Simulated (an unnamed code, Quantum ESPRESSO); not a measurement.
## RbCl: vibrational entropy S against temperature, fitted and tested on a withheld row

The database entry behind the starting cell differs from later determinations by our own check (about 0.5 % short), so it need not match the best structure at ambient conditions.

System: RbCl, 1 Rb and 1 Cl in the cell, space group Fm-3m. Cell as run: a = 4.735, b = 4.735, c = 4.735 Å, angles 60.0, 60.0, 60.0°, 2 atoms.

Method: DFT PBE, scalar-relativistic, plane waves, PseudoDojo norm-conserving pseudopotentials (Quantum ESPRESSO 7.5). Settings shared by all rows: cutoff 58 Ry, 6×6×6 k-mesh, fixed occupations, 2×2×2 q-mesh, acoustic sum rule “crystal”, DOS mesh 12×12×12. These are harmonic frequencies at zero temperature: anharmonic shifts and linewidths and thermal expansion are left out. The cutoff lies under the value recommended for these files.

Harmonic thermodynamic functions per atom, summed over the density of states scaled to three modes an atom; melting is ignored.

The table, with one value held back:

```tsv
temperature (K)	vibrational entropy S (J/mol-atom/K)
0	0.00
50	10.20
100	23.44
200	39.51
300	49.39
400	56.48
500	62.01
600	66.54
700	70.37
800	73.69
900	76.62
1000	?
```

Fit the rows given and predict the vibrational entropy S at temperature = 1000 K.

**Law.** At high temperature the harmonic entropy is S = 3R [ln(T/θ₀) + 1] + b/T², with kθ₀ the geometric mean of ħω, so S − 3R ln T is a straight line in 1/T² (3R = 24.943 J/(mol K), T in K). Only rows from 300 K up are used. In symbols, S − 3R ln T = c0 + c1 (10⁴/T²), with vibrational entropy S in J/mol-atom/K.

**Fit.** Least squares on 7 rows: the means are 0.0413953 for 10⁴/T² and -93.0017 for S − 3R ln T; the sums about the means are Sxx = 0.00744136 and Sxy = 0.0127899. So c1 = Sxy/Sxx = 1.7188 and c0 = -93.0017 − c1 × 0.0413953 = -93.0728.

```tsv
temperature (K)	10⁴/T²	S − 3R ln T	computed	fit	computed − fit
300	0.11111	-92.8817	49.39	49.390	0.000
400	0.0625	-92.9675	56.48	56.482	-0.002
500	0.04	-93.0035	62.01	62.009	0.001
600	0.027778	-93.0212	66.54	66.536	0.004
700	0.020408	-93.0362	70.37	70.368	0.002
800	0.015625	-93.0469	73.69	73.691	-0.001
900	0.012346	-93.0549	76.62	76.623	-0.003
```

The intercept is 3R (1 − ln θ₀), so θ₀ = exp(1 − c0/3R) = 113 K, or 78.9 cm⁻¹.

**Prediction.** At temperature = 1000 K, 10⁴/T² = 0.01, the fit gives S − 3R ln T = -93.0556, so the law predicts 79.247 J/mol-atom/K. The computed value is 79.25 J/mol-atom/K, within one unit of its last digit of the prediction. The row lies beyond the fitted rows, so this is an extrapolation.

Wall times in the study that this comes from, which may hold more runs than are used here (PBE, RbCl, 2 atoms, k-mesh 6×6×6, cutoff 58 Ry), on shared hosts:

| program | run | q-mesh | hardware | wall time |
| --- | --- | --- | --- | --- |
| Quantum ESPRESSO's pw.x | SCF | – | 2 MPI ranks of Intel Xeon Platinum 8375C at 2.90GHz (Ice Lake) | 7.2 s |
| Quantum ESPRESSO's ph.x | phonons by linear response | 2×2×2 | 2 MPI ranks of Intel Xeon Platinum 8375C at 2.90GHz (Ice Lake) | 5.5 min |
| Quantum ESPRESSO's matdyn.x | phonon density of states | 2×2×2 | 1 thread of Intel Xeon Platinum 8375C at 2.90GHz (Ice Lake) | 2.9 s |

Each time is that of one step. Some steps read the files of earlier runs, which need not all be listed here.

[Host names and launcher messages were left out of these logs when they were recorded.]

[Logs are printed without paths, hosts, clocks, repeated set-up lines and the standing remarks that a program may print on its own settings, such as how far it seeks lower states.]

[Hosts, paths, dates, database ids (printed as entryN), source tags and the programs' standing remarks are cut or masked in the printed files.]
